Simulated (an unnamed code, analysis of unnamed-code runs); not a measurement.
# Li6MgBr8 (Fm-3m): the host for defect calculations, part 2 of 2

Aim: the runs on the perfect crystal Li6MgBr8 (Fm-3m) that a defect calculation needs first.

unnamed code; plane-wave PAW DFT, PBEsol; single point of the host's primitive cell on a dense mesh (the session's first sound run).

So far: The structure; Primitive cell on a dense mesh; Self-consistent run; Defect free supercell relaxed from its symmetric sites.

## (5) Defect free supercell relaxed from displaced atoms

This step: plane-wave PAW DFT, PBEsol; relaxation of the defect-free supercell from random displacements, a test of the host's stability (unnamed code).

pristine.rattled/input.yaml

```yaml
crystal:
  lattice:
    - [10.8471459189, 0.0, 0.0]
    - [0.0, 10.8471459189, 0.0]
    - [0.0, 0.0, 10.8471459189]
  atoms:
    - { symbol: Li, position: [0.25, 0.0, 0.25] }
    - { symbol: Li, position: [0.25, 0.5, 0.75] }
    - { symbol: Li, position: [0.75, 0.0, 0.75] }
    - { symbol: Li, position: [0.75, 0.5, 0.25] }
    - { symbol: Li, position: [0.0, 0.25, 0.25] }
    - { symbol: Li, position: [0.0, 0.75, 0.75] }
    - { symbol: Li, position: [0.5, 0.25, 0.75] }
    - { symbol: Li, position: [0.5, 0.75, 0.25] }
    - { symbol: Li, position: [0.0, 0.25, 0.75] }
    - { symbol: Li, position: [0.0, 0.75, 0.25] }
    - { symbol: Li, position: [0.5, 0.25, 0.25] }
    - { symbol: Li, position: [0.5, 0.75, 0.75] }
    - { symbol: Li, position: [0.25, 0.0, 0.75] }
    - { symbol: Li, position: [0.25, 0.5, 0.25] }
    - { symbol: Li, position: [0.75, 0.0, 0.25] }
    - { symbol: Li, position: [0.75, 0.5, 0.75] }
    - { symbol: Li, position: [0.25, 0.25, 0.0] }
    - { symbol: Li, position: [0.25, 0.75, 0.5] }
    - { symbol: Li, position: [0.75, 0.25, 0.5] }
    - { symbol: Li, position: [0.75, 0.75, 0.0] }
    - { symbol: Li, position: [0.25, 0.25, 0.5] }
    - { symbol: Li, position: [0.25, 0.75, 0.0] }
    - { symbol: Li, position: [0.75, 0.25, 0.0] }
    - { symbol: Li, position: [0.75, 0.75, 0.5] }
    - { symbol: Mg, position: [0.0, 0.0, 0.0] }
    - { symbol: Mg, position: [0.0, 0.5, 0.5] }
    - { symbol: Mg, position: [0.5, 0.0, 0.5] }
    - { symbol: Mg, position: [0.5, 0.5, 0.0] }
    - { symbol: Br, position: [0.25, 0.25, 0.25] }
    - { symbol: Br, position: [0.25, 0.75, 0.75] }
    - { symbol: Br, position: [0.75, 0.25, 0.75] }
    - { symbol: Br, position: [0.75, 0.75, 0.25] }
    - { symbol: Br, position: [0.25, 0.25, 0.75] }
    - { symbol: Br, position: [0.25, 0.75, 0.25] }
    - { symbol: Br, position: [0.75, 0.25, 0.25] }
    - { symbol: Br, position: [0.75, 0.75, 0.75] }
    - { symbol: Br, position: [0.0, 0.244948236, 0.0] }
    - { symbol: Br, position: [0.0, 0.744948236, 0.5] }
    - { symbol: Br, position: [0.5, 0.244948236, 0.5] }
    - { symbol: Br, position: [0.5, 0.744948236, 0.0] }
    - { symbol: Br, position: [0.255051764, 0.0, 0.5] }
    - { symbol: Br, position: [0.255051764, 0.5, 0.0] }
    - { symbol: Br, position: [0.755051764, 0.0, 0.0] }
    - { symbol: Br, position: [0.755051764, 0.5, 0.5] }
    - { symbol: Br, position: [0.244948236, 0.0, 0.0] }
    - { symbol: Br, position: [0.244948236, 0.5, 0.5] }
    - { symbol: Br, position: [0.744948236, 0.0, 0.5] }
    - { symbol: Br, position: [0.744948236, 0.5, 0.0] }
    - { symbol: Br, position: [0.0, 0.0, 0.755051764] }
    - { symbol: Br, position: [0.0, 0.5, 0.255051764] }
    - { symbol: Br, position: [0.5, 0.0, 0.255051764] }
    - { symbol: Br, position: [0.5, 0.5, 0.755051764] }
    - { symbol: Br, position: [0.0, 0.0, 0.244948236] }
    - { symbol: Br, position: [0.0, 0.5, 0.744948236] }
    - { symbol: Br, position: [0.5, 0.0, 0.744948236] }
    - { symbol: Br, position: [0.5, 0.5, 0.244948236] }
    - { symbol: Br, position: [0.0, 0.255051764, 0.5] }
    - { symbol: Br, position: [0.0, 0.755051764, 0.0] }
    - { symbol: Br, position: [0.5, 0.255051764, 0.0] }
    - { symbol: Br, position: [0.5, 0.755051764, 0.5] }
basis:
  ecutwfc: 280
  xc_grid: 2
hamiltonian:
  xc: pbesol
kpoints:
  mp_grid: { grid: [1, 1, 1] }
scf:
  occupations: { method: fermi_dirac, width: 0.01 }
  max_iter: 80
output:
  forces: true
relax:
  f_tol: 0.01
  max_steps: 120
  random_displacement: { amplitude: 0.08, seed: 57 }
checkpoint:
  write: "../pristine.rattled.run"
  compress: false
  write_wavefunctions: false
  write_every: 100000
```

On the command line:

```sh
> dft run input.yaml --threads 4 --pin off --max-ram 7536MiB --backend cpu --events-out ev --progress --plain --runs-dir out
```

Numbers of over 12 decimals in the logs are rounded to 6 here.

The log of the run:

```text
[...]
Crystal: 60 atoms, lattice volume = 1276.281 Å³
Basis set: ecut = 280 eV, 13613 PW (Γ), exchange–correlation on 120×120×120 points (8 copies of the dense FFT grid, shifted against one another)
Bands: 228, of which v1, the nominal top of the filled ones, is band 168 counted from 1 (167 counted from 0)
Symmetry: 1 space group operations
k-points: 1
[...]
SCF iter   1: F=—  HF=-100176.997541 eV  |F-HF|=—  |Δ(HF+E_count)|=         —  Δρ=2.16e-3  dr2=5.34e-2  ethr=1.77e-3  ⟨swp⟩=7.0  Hψ=1084  notcnv=0  defer=49
[...]
SCF iter   6: F=-100176.983599 eV  HF=-100176.983599 eV  |F-HF|=4.00e-8  |Δ(HF+E_count)|=   2.58e-6  Δρ=4.00e-6  dr2=4.24e-7  ethr=7.44e-10  ⟨swp⟩=4.0  Hψ=688  notcnv=0
SCF 1 converged in 6 iterations: F = -100176.983599 eV  dr2 = 4.24e-7
[...]
relax step   1: F+E_penalty+E_count = -100176.98359864 eV  Δ(F+E_penalty+E_count) = +0.000e0 eV  max|allowed force component| = 4.662e-1 eV/Å  Δτ_max = 0.0000 Å  (6 SCF iters, dr2 threshold 2.50e-6 eV, accepted)
[...]
relax step   2: F+E_penalty+E_count = -100177.07140638 eV  Δ(F+E_penalty+E_count) = -8.781e-2 eV  max|allowed force component| = 3.682e-1 eV/Å  Δτ_max = 0.1938 Å  (5 SCF iters, dr2 threshold 1.36e-5 eV, accepted)
relax step   3: F+E_penalty+E_count = -100177.44183000 eV  Δ(F+E_penalty+E_count) = -3.704e-1 eV  max|allowed force component| = 1.220e-2 eV/Å  Δτ_max = 0.1179 Å  (5 SCF iters, dr2 threshold 8.47e-6 eV, accepted)
relax step   4: F+E_penalty+E_count = -100177.44183117 eV  Δ(F+E_penalty+E_count) = -1.168e-6 eV  max|allowed force component| = 1.218e-2 eV/Å  Δτ_max = 0.0000 Å  (4 SCF iters, accepted)
SCF iter   1: F=—  HF=-100177.434689 eV  |F-HF|=—  |Δ(HF+E_count)|=         —  Δρ=5.96e-4  dr2=3.90e-3  ethr=7.75e-6  ⟨swp⟩=3.0  Hψ=421  notcnv=0  defer=54
[...]
SCF iter   6: F=-100177.443168 eV  HF=-100177.443168 eV  |F-HF|=1.19e-9  |Δ(HF+E_count)|=   1.25e-7  Δρ=7.79e-7  dr2=8.19e-9  ethr=2.98e-11  ⟨swp⟩=4.0  Hψ=664  notcnv=0
SCF 5 converged in 6 iterations: F = -100177.443168 eV  dr2 = 8.19e-9
relax step   5: F+E_penalty+E_count = -100177.44316755 eV  Δ(F+E_penalty+E_count) = -1.336e-3 eV  max|allowed force component| = 1.582e-3 eV/Å  Δτ_max = 0.0171 Å  (6 SCF iters, accepted)
SCF converged after 6 iterations
Free energy (F): -100177.443168 eV
[...]
Internal energy: -100177.443168 eV  (E = F + TS)
E sigma→0 (E₀):  -100177.443168 eV
Fermi energy:    4.755803 eV
[...]
--- Forces (eV/Å), atoms counted from 1 ---
  atom   1  Li     0.00011910     0.00020273     0.00036685
  atom   2  Li    -0.00017040    -0.00017660     0.00039007
  atom   3  Li     0.00061177    -0.00043066     0.00041977
  atom   4  Li    -0.00057380     0.00010427     0.00029195
  atom   5  Li    -0.00067249     0.00069511    -0.00042568
  atom   6  Li     0.00000007     0.00001406     0.00004016
  atom   7  Li    -0.00009148    -0.00015060    -0.00008244
  atom   8  Li    -0.00059405     0.00088710     0.00056206
  atom   9  Li     0.00000731    -0.00016297    -0.00035816
  atom  10  Li    -0.00070299     0.00073847    -0.00011004
  atom  11  Li    -0.00081872     0.00052963    -0.00007652
  atom  12  Li     0.00002406    -0.00045549     0.00046216
  atom  13  Li     0.00044952     0.00018227     0.00027641
  atom  14  Li    -0.00067095     0.00046261     0.00010274
  atom  15  Li     0.00015219     0.00015217     0.00056746
  atom  16  Li     0.00014208    -0.00053165     0.00053438
  atom  17  Li     0.00033760    -0.00013245    -0.00159977
  atom  18  Li    -0.00018397    -0.00096479    -0.00067682
  atom  19  Li     0.00004382    -0.00029817    -0.00078224
  atom  20  Li    -0.00020848     0.00068118    -0.00001169
  atom  21  Li    -0.00021959    -0.00075195    -0.00155263
  atom  22  Li    -0.00065267    -0.00034250    -0.00108639
  atom  23  Li    -0.00000722     0.00011131    -0.00088326
  atom  24  Li    -0.00067684    -0.00050789     0.00008074
  atom  25  Mg     0.00037605     0.00020604     0.00011573
  atom  26  Mg    -0.00021196    -0.00037599     0.00003688
  atom  27  Mg     0.00000812     0.00027000     0.00004191
  atom  28  Mg     0.00042796    -0.00024078    -0.00004368
  atom  29  Br    -0.00019081     0.00018053    -0.00068589
  atom  30  Br     0.00013364     0.00006888    -0.00049675
  atom  31  Br     0.00022670    -0.00022560    -0.00020032
  atom  32  Br    -0.00005985     0.00002356    -0.00001710
  atom  33  Br     0.00022270     0.00021370    -0.00064380
  atom  34  Br    -0.00044651     0.00004060    -0.00053820
  atom  35  Br    -0.00031277    -0.00018124    -0.00034477
  atom  36  Br     0.00028277    -0.00012383     0.00009439
  atom  37  Br     0.00031063     0.00018994     0.00033530
  atom  38  Br    -0.00026419    -0.00034639    -0.00011937
  atom  39  Br     0.00015907     0.00047751     0.00016835
  atom  40  Br     0.00003274    -0.00007860     0.00044223
[...]
atom  49  Br     0.00048473     0.00012910     0.00018155
  atom  50  Br    -0.00024674     0.00013330    -0.00013050
  atom  51  Br     0.00019813     0.00015393     0.00040488
  atom  52  Br     0.00034939    -0.00015496     0.00020994
  atom  53  Br     0.00000222     0.00024137     0.00015565
  atom  54  Br     0.00002164     0.00002140    -0.00004696
  atom  55  Br     0.00051701    -0.00035888     0.00036290
  atom  56  Br    -0.00024417     0.00015213     0.00016385
  atom  57  Br    -0.00007226    -0.00028129    -0.00000870
  atom  58  Br     0.00010495     0.00044455     0.00011194
  atom  59  Br     0.00028545    -0.00004689     0.00019354
  atom  60  Br     0.00000084     0.00026184     0.00047637
  max |Σ_I F_I| component: 1.09e-3 eV/Å
--- Relaxed structure (5 steps of the walk, 5 accepted, 0 SCFs on fresh bases) ---
  F+E_penalty+E_count = -100177.44316755 eV   max|allowed force component| = 1.582e-3 eV/Å
  atoms:
    - { symbol: Li, position: [0.250077, 5.591690704606093e-6, 0.250779] }
    - { symbol: Li, position: [0.250069, 0.500099, 0.750823] }
    - { symbol: Li, position: [0.749961, 0.000128, 0.750751] }
    - { symbol: Li, position: [0.750228, 0.500013, 0.250734] }
    - { symbol: Li, position: [0.000206, 0.249899, 0.250955] }
    - { symbol: Li, position: [7.484082821917751e-5, 0.750067, 0.750826] }
    - { symbol: Li, position: [0.500055, 0.250077, 0.750854] }
    - { symbol: Li, position: [0.500215, 0.749917, 0.250758] }
    - { symbol: Li, position: [5.513989717969654e-5, 0.250101, 0.750926] }
    - { symbol: Li, position: [0.000227, 0.749915, 0.250805] }
    - { symbol: Li, position: [0.500216, 0.249951, 0.250836] }
    - { symbol: Li, position: [0.500067, 0.750115, 0.750744] }
    - { symbol: Li, position: [0.249965, 6.771679578762011e-5, 0.750786] }
    - { symbol: Li, position: [0.250229, 0.499981, 0.250856] }
    - { symbol: Li, position: [0.750066, 1.7949702457752066e-6, 0.250727] }
    - { symbol: Li, position: [0.750030, 0.500142, 0.750709] }
    - { symbol: Li, position: [0.250010, 0.250083, 0.001082] }
    - { symbol: Li, position: [0.250144, 0.750204, 0.500938] }
    - { symbol: Li, position: [0.750101, 0.250122, 0.500942] }
    - { symbol: Li, position: [0.750130, 0.749951, 0.000793] }
    - { symbol: Li, position: [0.250136, 0.250183, 0.501089] }
    - { symbol: Li, position: [0.250166, 0.750117, 0.000973] }
    - { symbol: Li, position: [0.750049, 0.250024, 0.000945] }
    - { symbol: Li, position: [0.750200, 0.750151, 0.500785] }
    - { symbol: Mg, position: [9.31625742170282e-6, 1.1925230528809321e-5, 0.000805] }
    - { symbol: Mg, position: [0.000141, 0.500092, 0.500831] }
    - { symbol: Mg, position: [0.500070, 4.095507820800525e-5, 0.500774] }
    - { symbol: Mg, position: [0.500030, 0.500047, 0.000797] }
    - { symbol: Br, position: [0.250124, 0.250022, 0.250927] }
    - { symbol: Br, position: [0.250074, 0.750090, 0.750877] }
    - { symbol: Br, position: [0.750044, 0.250096, 0.750850] }
    - { symbol: Br, position: [0.750142, 0.750014, 0.250796] }
    - { symbol: Br, position: [0.250045, 0.250063, 0.750930] }
    - { symbol: Br, position: [0.250160, 0.750033, 0.250867] }
    - { symbol: Br, position: [0.750142, 0.250038, 0.250870] }
    - { symbol: Br, position: [0.750054, 0.750078, 0.750788] }
    - { symbol: Br, position: [2.993224690335662e-5, 0.244663, 0.000870] }
    - { symbol: Br, position: [0.000142, 0.744735, 0.500821] }
    - { symbol: Br, position: [0.500092, 0.244685, 0.500822] }
    - { symbol: Br, position: [0.500093, 0.744689, 0.000791] }
    - { symbol: Br, position: [0.255424, 9.661881114200831e-5, 0.500802] }
    - { symbol: Br, position: [0.255395, 0.500069, 0.000851] }
    - { symbol: Br, position: [0.755373, 2.200461900303209e-5, 0.000791] }
    - { symbol: Br, position: [0.755499, 0.500102, 0.500770] }
    - { symbol: Br, position: [0.244657, 6.444312912314307e-5, 0.000819] }
    - { symbol: Br, position: [0.244781, 0.500110, 0.500858] }
    - { symbol: Br, position: [0.744713, 7.064453463125873e-5, 0.500783] }
    - { symbol: Br, position: [0.744677, 0.500025, 0.000770] }
    - { symbol: Br, position: [1.931057783165491e-6, 5.822993675816479e-5, 0.756166] }
    - { symbol: Br, position: [0.000174, 0.500006, 0.256192] }
    - { symbol: Br, position: [0.500087, 1.4106244329175071e-5, 0.256131] }
    - { symbol: Br, position: [0.500029, 0.500068, 0.756152] }
    - { symbol: Br, position: [7.102075467218394e-5, -2.0434646682943358e-5, 0.245451] }
    - { symbol: Br, position: [7.112214931147619e-5, 0.500088, 0.745473] }
    - { symbol: Br, position: [0.500022, 7.785293297448646e-5, 0.745421] }
    - { symbol: Br, position: [0.500142, 0.500007, 0.245443] }
    - { symbol: Br, position: [0.000116, 0.255444, 0.500890] }
    - { symbol: Br, position: [8.10995895682026e-5, 0.755368, 0.000809] }
    - { symbol: Br, position: [0.500042, 0.255403, 0.000832] }
    - { symbol: Br, position: [0.500108, 0.755407, 0.500784] }
```

Wall time 8.2 s (4 threads of Intel Xeon Platinum 8488C (Sapphire Rapids), shared host); peak memory 0.86 GiB; 29 s of CPU time.

Relaxation path:

| step | energy less that of the first step (eV) | largest force component (eV/Å) |
| --- | --- | --- |
| 1 | 0.0000 | 0.4662 |
| 2 | -0.0878 | 0.3682 |
| 3 | -0.4582 | 0.0122 |
| 4 | -0.4582 | 0.0122 |
| 5 | -0.4596 | 0.0016 |

The relaxation ends 7.7 meV an atom lower than the displaced start, with a largest force component of 0.0016 eV/Å.

## (6) Outcome

* supercell relaxed in its symmetry less the displaced and relaxed one: 0.000 eV
* energy an atom at the zone centre alone less that on the dense mesh: 0.010 eV

Step 5: The energy fell by 0.460 eV from the randomly displaced start; the atoms end within 0.005 Å of the sites as typed, once the mean shift is taken out. The displaced cell ends within 0.01 eV of the symmetric one relaxed in its symmetry, so no lower structure shows in this supercell. All at zero temperature.

[Logs are printed without paths, hosts, clocks, repeated set-up lines and the standing remarks that a program may print on its own settings, such as how far it seeks lower states.]

[Hosts, paths, dates, database ids (printed as entryN), source tags and the programs' standing remarks are cut or masked in the printed files.]

[Runs of the host that timed out are not shown.]

[For some hosts the program warned that the k-mesh of the response run may be too coarse for force constants and the static dielectric constant; such warnings are not always shown.]
